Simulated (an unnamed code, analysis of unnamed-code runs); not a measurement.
# In_Al in AlN (P6_3mc), charge −1

One charge state (−1) of a substitutional impurity in AlN (P6_3mc), run in a cell of 72 host atoms with 1 Al taken out and 1 In put in.

Program: the unnamed code. Level of theory: plane-wave PAW DFT, PBE; relaxation and single points of a defect supercell at fixed charge in a uniform background. Results are calculated unless marked as measured.

## 1. Set-up

The cell holds 72 atoms: 35 Al, 36 N and 1 In. Cell: a = 9.389 Å, b = 9.389 Å, c = 10.035 Å, α = 90.0°, β = 90.0°, γ = 120.0°. It derives from AlN (space group P6_3mc). Nearest the centre at fractional (0.444, 0.556, 0.500): In34 at 0.00 Å, N11 at 1.90 Å, N43 at 1.90 Å, N35 at 1.90 Å, N40 at 1.91 Å, Al9 at 3.09 Å, Al13 at 3.09 Å, Al41 at 3.09 Å. The cell carries charge −1.

Structure file:

```xyz
72
Lattice="9.3893 0.0000 0.0000 -4.6946 8.1313 0.0000 0.0000 0.0000 10.0348" Properties=species:S:1:pos:R:3 pbc="T T T"
Al    1.5649    0.9035    2.5049
Al    0.0000    1.8070    5.0136
N     1.5649    0.9035    4.4192
N     0.0000    1.8070    1.9104
Al    1.5649    0.9035    7.5223
Al    0.0000    1.8070   10.0310
N     1.5649    0.9035    9.4366
N     0.0000    1.8070    6.9279
Al    0.0000    3.6139    2.5049
Al   -1.5649    4.5174    5.0136
N     0.0000    3.6139    4.4192
N    -1.5649    4.5174    1.9104
Al    0.0000    3.6139    7.5223
Al   -1.5649    4.5174   10.0310
N     0.0000    3.6139    9.4366
N    -1.5649    4.5174    6.9279
Al   -1.5649    6.3244    2.5049
Al   -3.1298    7.2279    5.0136
N    -1.5649    6.3244    4.4192
N    -3.1298    7.2279    1.9104
Al   -1.5649    6.3244    7.5223
Al   -3.1298    7.2279   10.0310
N    -1.5649    6.3244    9.4366
N    -3.1298    7.2279    6.9279
Al    4.6946    0.9035    2.5049
Al    3.1298    1.8070    5.0136
N     4.6946    0.9035    4.4192
N     3.1298    1.8070    1.9104
Al    4.6946    0.9035    7.5223
Al    3.1298    1.8070   10.0310
N     4.6946    0.9035    9.4366
N     3.1298    1.8070    6.9279
Al    3.1298    3.6139    2.5049
In    1.5649    4.5174    5.0136
N     3.1298    3.6139    4.4192
N     1.5649    4.5174    1.9104
Al    3.1298    3.6139    7.5223
Al    1.5649    4.5174   10.0310
N     3.1298    3.6139    9.4366
N     1.5649    4.5174    6.9279
Al    1.5649    6.3244    2.5049
Al    0.0000    7.2279    5.0136
N     1.5649    6.3244    4.4192
N     0.0000    7.2279    1.9104
Al    1.5649    6.3244    7.5223
Al    0.0000    7.2279   10.0310
N     1.5649    6.3244    9.4366
N     0.0000    7.2279    6.9279
Al    7.8244    0.9035    2.5049
Al    6.2595    1.8070    5.0136
N     7.8244    0.9035    4.4192
N     6.2595    1.8070    1.9104
Al    7.8244    0.9035    7.5223
Al    6.2595    1.8070   10.0310
N     7.8244    0.9035    9.4366
N     6.2595    1.8070    6.9279
Al    6.2595    3.6139    2.5049
Al    4.6946    4.5174    5.0136
N     6.2595    3.6139    4.4192
N     4.6946    4.5174    1.9104
Al    6.2595    3.6139    7.5223
Al    4.6946    4.5174   10.0310
N     6.2595    3.6139    9.4366
N     4.6946    4.5174    6.9279
Al    4.6946    6.3244    2.5049
Al    3.1298    7.2279    5.0136
N     4.6946    6.3244    4.4192
N     3.1298    7.2279    1.9104
Al    4.6946    6.3244    7.5223
Al    3.1298    7.2279   10.0310
N     4.6946    6.3244    9.4366
N     3.1298    7.2279    6.9279
```

Known beforehand: the electronic dielectric constant, (4.49, 4.49, 4.72), and the static one, (8.15, 8.15, 9.65), computed on the host (DFPT, PBEsol, on the r2SCAN cell), and a cell off the functional's own equilibrium shifts the ionic part.

The cell's shortest repeat is 9.4 Å.

Spin is on, and the cell's moment is fixed at 1 μB.

## 2. Geometry, PBE

Each atom starts 0.05 Å or so off its site in a random direction: a symmetric start keeps its symmetry, and would miss off-centre moves and Jahn–Teller distortions. Forces are taken at the zone centre alone. The cell holds 1 electron more than the neutral one, with a uniform background that keeps it neutral on the whole. The electron count is odd, so at least one spin is unpaired; this run locks the moment at 1 μB.

qm1_M1.relax_smeared/input.yaml

```yaml
crystal:
  lattice:
    - [9.38927087, 9.0e-08, 0.0]
    - [-4.69463551, 8.13134706, 0.0]
    - [0.0, 0.0, 10.03480661]
  atoms:
    - { symbol: Al, position: [0.22222222, 0.11111111, 0.24961769] }
    - { symbol: Al, position: [0.11111111, 0.22222222, 0.49961769] }
    - { symbol: "N", position: [0.22222222, 0.11111111, 0.44038231] }
    - { symbol: "N", position: [0.11111111, 0.22222222, 0.19038231] }
    - { symbol: Al, position: [0.22222222, 0.11111111, 0.74961769] }
    - { symbol: Al, position: [0.11111111, 0.22222222, 0.99961769] }
    - { symbol: "N", position: [0.22222222, 0.11111111, 0.94038231] }
    - { symbol: "N", position: [0.11111111, 0.22222222, 0.69038231] }
    - { symbol: Al, position: [0.22222222, 0.44444444, 0.24961769] }
    - { symbol: Al, position: [0.11111111, 0.55555556, 0.49961769] }
    - { symbol: "N", position: [0.22222222, 0.44444444, 0.44038231] }
    - { symbol: "N", position: [0.11111111, 0.55555556, 0.19038231] }
    - { symbol: Al, position: [0.22222222, 0.44444444, 0.74961769] }
    - { symbol: Al, position: [0.11111111, 0.55555556, 0.99961769] }
    - { symbol: "N", position: [0.22222222, 0.44444444, 0.94038231] }
    - { symbol: "N", position: [0.11111111, 0.55555556, 0.69038231] }
    - { symbol: Al, position: [0.22222222, 0.77777778, 0.24961769] }
    - { symbol: Al, position: [0.11111111, 0.88888889, 0.49961769] }
    - { symbol: "N", position: [0.22222222, 0.77777778, 0.44038231] }
    - { symbol: "N", position: [0.11111111, 0.88888889, 0.19038231] }
    - { symbol: Al, position: [0.22222222, 0.77777778, 0.74961769] }
    - { symbol: Al, position: [0.11111111, 0.88888889, 0.99961769] }
    - { symbol: "N", position: [0.22222222, 0.77777778, 0.94038231] }
    - { symbol: "N", position: [0.11111111, 0.88888889, 0.69038231] }
    - { symbol: Al, position: [0.55555556, 0.11111111, 0.24961769] }
    - { symbol: Al, position: [0.44444444, 0.22222222, 0.49961769] }
    - { symbol: "N", position: [0.55555556, 0.11111111, 0.44038231] }
    - { symbol: "N", position: [0.44444444, 0.22222222, 0.19038231] }
    - { symbol: Al, position: [0.55555556, 0.11111111, 0.74961769] }
    - { symbol: Al, position: [0.44444444, 0.22222222, 0.99961769] }
    - { symbol: "N", position: [0.55555556, 0.11111111, 0.94038231] }
    - { symbol: "N", position: [0.44444444, 0.22222222, 0.69038231] }
    - { symbol: Al, position: [0.55555556, 0.44444444, 0.24961769] }
    - { symbol: In, position: [0.44444444, 0.55555556, 0.49961769] }
    - { symbol: "N", position: [0.55555556, 0.44444444, 0.44038231] }
    - { symbol: "N", position: [0.44444444, 0.55555556, 0.19038231] }
    - { symbol: Al, position: [0.55555556, 0.44444444, 0.74961769] }
    - { symbol: Al, position: [0.44444444, 0.55555556, 0.99961769] }
    - { symbol: "N", position: [0.55555556, 0.44444444, 0.94038231] }
    - { symbol: "N", position: [0.44444444, 0.55555556, 0.69038231] }
    - { symbol: Al, position: [0.55555556, 0.77777778, 0.24961769] }
    - { symbol: Al, position: [0.44444444, 0.88888889, 0.49961769] }
    - { symbol: "N", position: [0.55555556, 0.77777778, 0.44038231] }
    - { symbol: "N", position: [0.44444444, 0.88888889, 0.19038231] }
    - { symbol: Al, position: [0.55555556, 0.77777778, 0.74961769] }
    - { symbol: Al, position: [0.44444444, 0.88888889, 0.99961769] }
    - { symbol: "N", position: [0.55555556, 0.77777778, 0.94038231] }
    - { symbol: "N", position: [0.44444444, 0.88888889, 0.69038231] }
    - { symbol: Al, position: [0.88888889, 0.11111111, 0.24961769] }
    - { symbol: Al, position: [0.77777778, 0.22222222, 0.49961769] }
    - { symbol: "N", position: [0.88888889, 0.11111111, 0.44038231] }
    - { symbol: "N", position: [0.77777778, 0.22222222, 0.19038231] }
    - { symbol: Al, position: [0.88888889, 0.11111111, 0.74961769] }
    - { symbol: Al, position: [0.77777778, 0.22222222, 0.99961769] }
    - { symbol: "N", position: [0.88888889, 0.11111111, 0.94038231] }
    - { symbol: "N", position: [0.77777778, 0.22222222, 0.69038231] }
    - { symbol: Al, position: [0.88888889, 0.44444444, 0.24961769] }
    - { symbol: Al, position: [0.77777778, 0.55555556, 0.49961769] }
    - { symbol: "N", position: [0.88888889, 0.44444444, 0.44038231] }
    - { symbol: "N", position: [0.77777778, 0.55555556, 0.19038231] }
    - { symbol: Al, position: [0.88888889, 0.44444444, 0.74961769] }
    - { symbol: Al, position: [0.77777778, 0.55555556, 0.99961769] }
    - { symbol: "N", position: [0.88888889, 0.44444444, 0.94038231] }
    - { symbol: "N", position: [0.77777778, 0.55555556, 0.69038231] }
    - { symbol: Al, position: [0.88888889, 0.77777778, 0.24961769] }
    - { symbol: Al, position: [0.77777778, 0.88888889, 0.49961769] }
    - { symbol: "N", position: [0.88888889, 0.77777778, 0.44038231] }
    - { symbol: "N", position: [0.77777778, 0.88888889, 0.19038231] }
    - { symbol: Al, position: [0.88888889, 0.77777778, 0.74961769] }
    - { symbol: Al, position: [0.77777778, 0.88888889, 0.99961769] }
    - { symbol: "N", position: [0.88888889, 0.77777778, 0.94038231] }
    - { symbol: "N", position: [0.77777778, 0.88888889, 0.69038231] }
  host:
    repeats: [3, 3, 2]
    atoms:
      - { symbol: Al, position: [0.66666667, 0.33333333, 0.49923537] }
      - { symbol: Al, position: [0.33333333, 0.66666667, 0.99923537] }
      - { symbol: "N", position: [0.66666667, 0.33333333, 0.88076463] }
      - { symbol: "N", position: [0.33333333, 0.66666667, 0.38076463] }
total_charge: -1
basis:
  ecutwfc: 420
  xc_grid: 2
hamiltonian:
  xc: pbe
  pseudopotentials: { kind: paw, paw: { folder: soft_1 } }
kpoints:
  mp_grid: { grid: [1, 1, 1] }
magnetization:
  spin_polarized: true
  initial_magnetization: 1
  spin_locking: { lock_magnetization: hard }
scf:
  occupations: { method: fermi_dirac, width: 0.01 }
  max_iter: 60
output:
  forces: true
  charged_corrections:
    epsilon: [4.49, 4.49, 4.72]
    static_epsilon: [8.15, 8.15, 9.65]
    defect_position: [0.444444, 0.555556, 0.499618]
relax:
  f_tol: 0.01
  max_steps: 80
  random_displacement: { amplitude: 0.05, seed: 5754 }
checkpoint:
  write: "../qm1_M1.relax_smeared.run"
  compress: false
  write_wavefunctions: true
  write_every: 100000
```

Launch:

```bash
dft run input.yaml --threads 4 --pin off --max-ram 7536MiB --backend cpu --events-out ev --progress --plain --runs-dir out
```

Numbers of over 12 decimals in the logs are rounded to 6 here.

Output:

```text
[... repeated set-up lines and file paths are left out, and long positions are rounded to six places ...]
Engine: dft, aarch64-unknown-linux-gnu
Pseudopotentials: kind: paw
Pseudopotential: Al, paw, valence charge 3, recommended cutoff 420 eV (normal), soft_1/Al.paw
Pseudopotential: N, paw, valence charge 5, recommended cutoff 420 eV (normal), soft_1/N.paw
Pseudopotential: In, paw, valence charge 13, recommended cutoff 420 eV (normal), soft_1/In.paw
Functional definition: PBE
  parameter kappa = 0.804
  parameter beta = 0.066725
  exchange = pbe_x(kappa = kappa, mu = beta*pi^2/3)
  correlation = pbe_c(beta = beta)
Crystal: 72 atoms, lattice volume = 766.132 Å³
Basis set: ecut = 420 eV, 14913 PW (Γ), exchange–correlation on 128×128×144 points (8 copies of the dense FFT grid, shifted against one another)
Bands: 222, of which v1, the nominal top of the filled ones, is band 150 counted from 1 (149 counted from 0)
Symmetry: 1 space group operations
k-points: 1
Non-local potential: Al, projectors of the file, l = 0: 2, l = 1: 2, l = 2: 1
Non-local potential: N, projectors of the file, l = 0: 2, l = 1: 2, l = 2: 1
Non-local potential: In, projectors of the file, l = 0: 2, l = 1: 2, l = 2: 2, l = 3: 1
PAW form: soft (Blöchl's): semilocal exchange-correlation on the pseudo side does not see the compensation charge
PAW one-centre angular grid: Al, 110 points (default); XC on 64 Gauss nodes
PAW one-centre angular grid: N, 110 points (default); XC on 64 Gauss nodes
PAW one-centre angular grid: In, 590 points (default); XC on 64 Gauss nodes
Initial density: superposition of atomic densities (chi_scale 0.1, normalization cell, long waves kept (reshape's long-wave potential 0.23 eV rms))
Starting moments: Σ|m| = 1 μB on 72 of 72 sites
Initial wavefunctions: pseudopotential atomic-orbital guess
Functional: x = pbe(κ = 0.804, μ = 0.219515), c = pbe(β = 0.066725)
SCF iter   1: F=—  HF=-38362.079464 eV  |F-HF|=—  |Δ(HF+E_count)|=         —  Δρ=6.71e-2 (↑6.69e-2 ↓6.71e-2)  dr2=1.70e2  dr2_m=4.28e-3  M=1.000 μB ∫|m|=1.001 μB  β_m=0.30  ethr=3.10e-3  ⟨swp⟩=6.0  Hψ=1951  notcnv=0  defer=16
preconditioner: auto → Resta (q_TF=auto, 2.332 Å⁻¹)  ε∞=3.6  [insulator: Δε(μ)=1.739 eV  Ē_g=14.287 eV  σ=0.010 eV  W_gap=1.00  n_scr=162 (ndim 8)  ℏωp=23.2 eV  f_vac=0.000  D(μ)=0.00/eV (n_scr^D=0)  ε∞_Penn≈3.6]
spin=Collinear: Resta preconditioning applied to the charge; magnetization (m = ρ↑ − ρ↓) channel mixes plain (no charge-response kernel on spin).
SCF iter   2: F=—  HF=-38323.062759 eV  |F-HF|=—  |Δ(HF+E_count)|=    3.90e1  Δρ=3.25e-2 (↑3.21e-2 ↓3.25e-2)  dr2=4.05e1  dr2_m=1.70e-3  M=1.000 μB ∫|m|=1.007 μB  β_m=0.43  ethr=3.10e-3  ⟨swp⟩=2.0  Hψ=820  notcnv=0  defer=136
SCF iter   3: F=—  HF=-38312.227340 eV  |F-HF|=—  |Δ(HF+E_count)|=    1.08e1  Δρ=1.39e-2 (↑1.35e-2 ↓1.39e-2)  dr2=3.33e0  dr2_m=4.76e-4  M=1.000 μB ∫|m|=1.039 μB  β_m=0.70  ethr=3.10e-3  ⟨swp⟩=3.5  Hψ=720  notcnv=0  defer=136
SCF iter   4: F=—  HF=-38311.882702 eV  |F-HF|=—  |Δ(HF+E_count)|=   3.45e-1  Δρ=1.62e-3 (↑1.57e-3 ↓1.62e-3)  dr2=6.00e-2  dr2_m=6.83e-5  M=1.000 μB ∫|m|=1.054 μB  β_m=0.72  ethr=1.11e-3  ⟨swp⟩=2.5  Hψ=420  notcnv=0  defer=136
SCF iter   5: F=—  HF=-38311.899598 eV  |F-HF|=—  |Δ(HF+E_count)|=   1.69e-2  Δρ=6.05e-4 (↑6.05e-4 ↓5.98e-4)  dr2=9.80e-3  dr2_m=2.26e-5  M=1.000 μB ∫|m|=1.059 μB  β_m=0.73  ethr=2.01e-5  ⟨swp⟩=6.5  Hψ=632  notcnv=0  defer=136
SCF iter   6: F=—  HF=-38311.902584 eV  |F-HF|=—  |Δ(HF+E_count)|=   2.99e-3  Δρ=2.44e-4 (↑2.44e-4 ↓2.35e-4)  dr2=1.44e-3  dr2_m=3.57e-6  M=1.000 μB ∫|m|=1.059 μB  β_m=0.79  ethr=3.28e-6  ⟨swp⟩=3.0  Hψ=721  notcnv=0  defer=136
SCF iter   7: F=—  HF=-38311.904136 eV  |F-HF|=—  |Δ(HF+E_count)|=   1.55e-3  Δρ=6.39e-5 (↑6.39e-5 ↓6.20e-5)  dr2=1.18e-4  dr2_m=2.35e-7  M=1.000 μB ∫|m|=1.059 μB  β_m=0.83  ethr=4.81e-7  ⟨swp⟩=2.0  Hψ=714  notcnv=0  defer=136
SCF iter   8: F=—  HF=-38311.904200 eV  |F-HF|=—  |Δ(HF+E_count)|=   6.37e-5  Δρ=2.98e-5 (↑2.97e-5 ↓2.98e-5)  dr2=2.71e-5  dr2_m=6.10e-9  M=1.000 μB ∫|m|=1.059 μB  β_m=0.75  ethr=3.96e-8  ⟨swp⟩=2.0  Hψ=607  notcnv=0  defer=136
SCF iter   9: F=-38311.904198 eV  HF=-38311.904198 eV  |F-HF|=2.81e-7  |Δ(HF+E_count)|=   1.69e-6  Δρ=6.51e-6 (↑6.51e-6 ↓6.32e-6)  dr2=1.05e-6  dr2_m=1.71e-9  M=1.000 μB ∫|m|=1.059 μB  ethr=8.36e-10  ⟨swp⟩=2.0  Hψ=1291  notcnv=0
SCF 1 converged in 9 iterations: F = -38311.904198 eV  dr2 = 1.05e-6
  greatest PAW one-centre occupation: 0.985 electrons in one spin orbital (limit 2), on the In atom at site 33 (counted from 0), in its partial waves of l = 2
relax step   1: F+E_penalty+E_count = -38311.90419805 eV  Δ(F+E_penalty+E_count) = +0.000e0 eV  max|allowed force component| = 6.168e0 eV/Å  Δτ_max = 0.0000 Å  (9 SCF iters, dr2 threshold 2.50e-6 eV, accepted)
[... the SCF cycles and remarks between the steps are left out from here to the last step ...]
relax step   2: F+E_penalty+E_count = -38314.89285503 eV  Δ(F+E_penalty+E_count) = -2.989e0 eV  max|allowed force component| = 1.711e0 eV/Å  Δτ_max = 0.1566 Å  (5 SCF iters, dr2 threshold 1.00e-4 eV, accepted)
relax step   3: F+E_penalty+E_count = -38315.69801808 eV  Δ(F+E_penalty+E_count) = -8.052e-1 eV  max|allowed force component| = 1.631e-1 eV/Å  Δτ_max = 0.0969 Å  (6 SCF iters, dr2 threshold 1.00e-4 eV, accepted)
relax step   4: F+E_penalty+E_count = -38315.71035260 eV  Δ(F+E_penalty+E_count) = -1.233e-2 eV  max|allowed force component| = 3.523e-2 eV/Å  Δτ_max = 0.0163 Å  (6 SCF iters, dr2 threshold 1.66e-6 eV, accepted)
SCF iter   1: F=—  HF=-38315.709896 eV  |F-HF|=—  |Δ(HF+E_count)|=         —  Δρ=6.64e-5 (↑6.20e-5 ↓6.64e-5)  dr2=1.43e-4  dr2_m=1.45e-6  M=1.000 μB ∫|m|=1.069 μB  β_m=0.30  ethr=4.80e-7  ⟨swp⟩=4.0  Hψ=1032  notcnv=0  defer=136
SCF iter   2: F=—  HF=-38315.709869 eV  |F-HF|=—  |Δ(HF+E_count)|=   2.64e-5  Δρ=4.45e-5 (↑4.24e-5 ↓4.45e-5)  dr2=6.37e-5  dr2_m=9.64e-7  M=1.000 μB ∫|m|=1.069 μB  β_m=0.59  ethr=4.78e-8  ⟨swp⟩=1.0  Hψ=512  notcnv=0  defer=136
SCF iter   3: F=—  HF=-38315.710612 eV  |F-HF|=—  |Δ(HF+E_count)|=   7.42e-4  Δρ=1.09e-5 (↑1.09e-5 ↓1.04e-5)  dr2=2.85e-6  dr2_m=8.10e-8  M=1.000 μB ∫|m|=1.069 μB  β_m=0.63  ethr=2.13e-8  ⟨swp⟩=2.0  Hψ=599  notcnv=0  defer=136
SCF iter   4: F=—  HF=-38315.710611 eV  |F-HF|=—  |Δ(HF+E_count)|=   2.14e-7  Δρ=4.19e-6 (↑4.19e-6 ↓3.49e-6)  dr2=4.62e-7  dr2_m=9.33e-9  M=1.000 μB ∫|m|=1.069 μB  β_m=0.70  ethr=9.54e-10  ⟨swp⟩=2.0  Hψ=595  notcnv=0  defer=136
SCF iter   5: F=-38315.710611 eV  HF=-38315.710611 eV  |F-HF|=8.28e-9  |Δ(HF+E_count)|=   2.19e-8  Δρ=9.28e-7 (↑9.07e-7 ↓9.28e-7)  dr2=2.74e-8  dr2_m=1.81e-10  M=1.000 μB ∫|m|=1.069 μB  ethr=3.34e-11  ⟨swp⟩=3.5  Hψ=1051  notcnv=0
SCF 5 converged in 5 iterations: F = -38315.710611 eV  dr2 = 2.74e-8
relax step   5: F+E_penalty+E_count = -38315.71061140 eV  Δ(F+E_penalty+E_count) = -2.588e-4 eV  max|allowed force component| = 8.019e-3 eV/Å  Δτ_max = 0.0032 Å  (5 SCF iters, accepted)
NSCF: frozen V_eff on 1 k-points
the band table was solved once a step of the walk had ended and its energy, with any forces and stress, was formed, with the checks that follow a solve (2281 applications of the Hamiltonian). They found nothing against the state; [...]
SCF converged after 5 iterations
Magnetization: 1.0000 μB (150.0000 up, 149.0000 down)
Absolute magnetization: 1.0656 μB (∫|ρ↑−ρ↓|, with the PAW one-centre terms)
Spin contamination: 0.0004 ħ² per cell (⟨S²⟩ above its minimum at these occupations)
Per-site moments (μB) at R_I (Å): [(0.00147045, 0.781626), (0.00141288, 0.768446), (0.00778612, 0.783867), [... 69 left out ...]
Free energy (F): -38315.710611 eV
Harris-Foulkes:  -38315.710611 eV  (|F-HF|=8.28e-9)
Internal energy: -38315.710611 eV  (E = F + TS)
E sigma→0 (E₀):  -38315.710611 eV
Fermi energy:    11.028737 (↑ 11.565351, ↓ 9.172794) eV
--- Per-component energies (eV) ---
  E_band       = 535.456105
  E_kinetic    = 5852.201717
  E_local      = -9023.960668  (includes V_loc(G=0)·N_el)
  E_nonlocal   = 1922.225652
  E_hartree    = 3425.513186
  E_xc         = -3678.402935
  E_vxc        = -3921.663459  (∫ρ·V_xc dr)
  E_paw        = -25265.076660  (= ΣΔE_a)
  E_vpaw       = -1144.404197  (= ΣTr[D̂ρ^β])
  E_aug_tail   = 0.031396  (compensation charges beyond the density's cutoff)
  E_ewald      = -11548.242299
  E_smearing   = -0.000000  (= −TS)
  E_closure    = -0.000000  (closes the sum)
  E_deformation_potential = -17.071614  (in the stress; not in F)
  Σ components = -38315.710611   (vs F -38315.710611, Δ=0.00e0)
--- Forces (eV/Å), atoms counted from 1 ---
  atom   1  Al    -0.00001344    -0.00007972    -0.00034655
  atom   2  Al     0.00042549     0.00173707    -0.00007924
  [... 6 atoms left out ...]
  atom   9  Al     0.00153096     0.00147178    -0.00001642
  [... 1 atom left out ...]
  atom  11  N     -0.00254071    -0.00165589    -0.00161574
  [... 1 atom left out ...]
  atom  13  Al    -0.00018247     0.00074813    -0.00035944
  [... 19 atoms left out ...]
  atom  33  Al    -0.00125376     0.00070054    -0.00008287
  atom  34  In    -0.00010527    -0.00043474     0.00801534
  atom  35  N      0.00194041    -0.00133313    -0.00150891
  [... 4 atoms left out ...]
  atom  40  N     -0.00043801    -0.00025758    -0.00349084
  atom  41  Al    -0.00020454    -0.00177388     0.00007735
  [... 1 atom left out ...]
  atom  43  N     -0.00014814     0.00266009    -0.00103186
  [... 1 atom left out ...]
  atom  45  Al    -0.00021628    -0.00041335     0.00032647
  [... 27 atoms left out ...]
  max |Σ_I F_I| component: 2.99e-4 eV/Å
--- Charged-cell corrections in eV (Makov–Payne, q = -1.000 e, ε = [8.150, 8.150, 9.650]) ---
  F (periodic)     = -38315.710611  (uncorrected; the corrections below are reported, never added to it)
  E_corr1          = +0.260789  (monopole, q²α_M/2ε̄L, of the cell on which ε is isotropic)
  F Makov-Payne    = -38315.449822  (F + E_corr1; no measured alignment; for a localised charge, not one spread in a band: unchecked)
  no potential alignment in this run, which stands beside a crystal: run the host's input off dft write-host-input, and read the two finished runs by dft place-levels (neither reads a slab, a wire or a sheet, whose cell leaves a vacuum)
--- Band table (eV) ---
  k-point 0 ↑: bands = ["-7.9060", "-7.1114", "-7.0189", "-6.8513", [... 214 left out ...] "17.4979", "17.7188", "18.0194", "18.1569"]
  k-point 0 ↓: bands = ["-7.8862", "-7.0875", "-7.0018", "-6.8247", [... 214 left out ...] "17.5480", "17.7826", "18.0732", "18.1888"]
--- Relaxed structure (5 steps of the walk, 5 accepted, 0 SCFs on fresh bases) ---
  F+E_penalty+E_count = -38315.71061140 eV   max|allowed force component| = 8.019e-3 eV/Å
  atoms:
    - { symbol: Al, position: [0.221888, 0.110481, 0.248634] }
    - { symbol: Al, position: [0.108276, 0.220157, 0.498398] }
    [... 6 atoms left out ...]
    - { symbol: Al, position: [0.218597, 0.442502, 0.243637] }
    [... 1 atom left out ...]
    - { symbol: N, position: [0.199104, 0.432755, 0.430747] }
    [... 1 atom left out ...]
    - { symbol: Al, position: [0.218825, 0.442614, 0.755328] }
    [... 19 atoms left out ...]
    - { symbol: Al, position: [0.557200, 0.442510, 0.243637] }
    - { symbol: In, position: [0.444344, 0.555382, 0.502255] }
    - { symbol: N, position: [0.566959, 0.432755, 0.430746] }
    [... 4 atoms left out ...]
    - { symbol: N, position: [0.444337, 0.555372, 0.718284] }
    - { symbol: Al, position: [0.557200, 0.781108, 0.243631] }
    [... 1 atom left out ...]
    - { symbol: N, position: [0.566959, 0.800617, 0.430739] }
    [... 1 atom left out ...]
    - { symbol: Al, position: [0.557089, 0.780883, 0.755323] }
    [... 27 atoms left out ...]
```

Elapsed: 39 s, on 4 threads of Arm Neoverse V2, shared host; peak memory 1.3 GiB; 2.5 min of CPU time.

[end of part 1 of 2]

[Logs are printed without paths, hosts, clocks, repeated set-up lines and the standing remarks that a program may print on its own settings, such as how far it seeks lower states.]

[Hosts, paths, dates, database ids (printed as entryN), source tags and the programs' standing remarks are cut or masked in the printed files.]

[A defect's name tells the site on which it was built; relaxed atoms can leave that site.]

[For some hosts the program warned that the k-mesh of the response run may be too coarse for force constants and the static dielectric constant; such warnings are not shown here.]
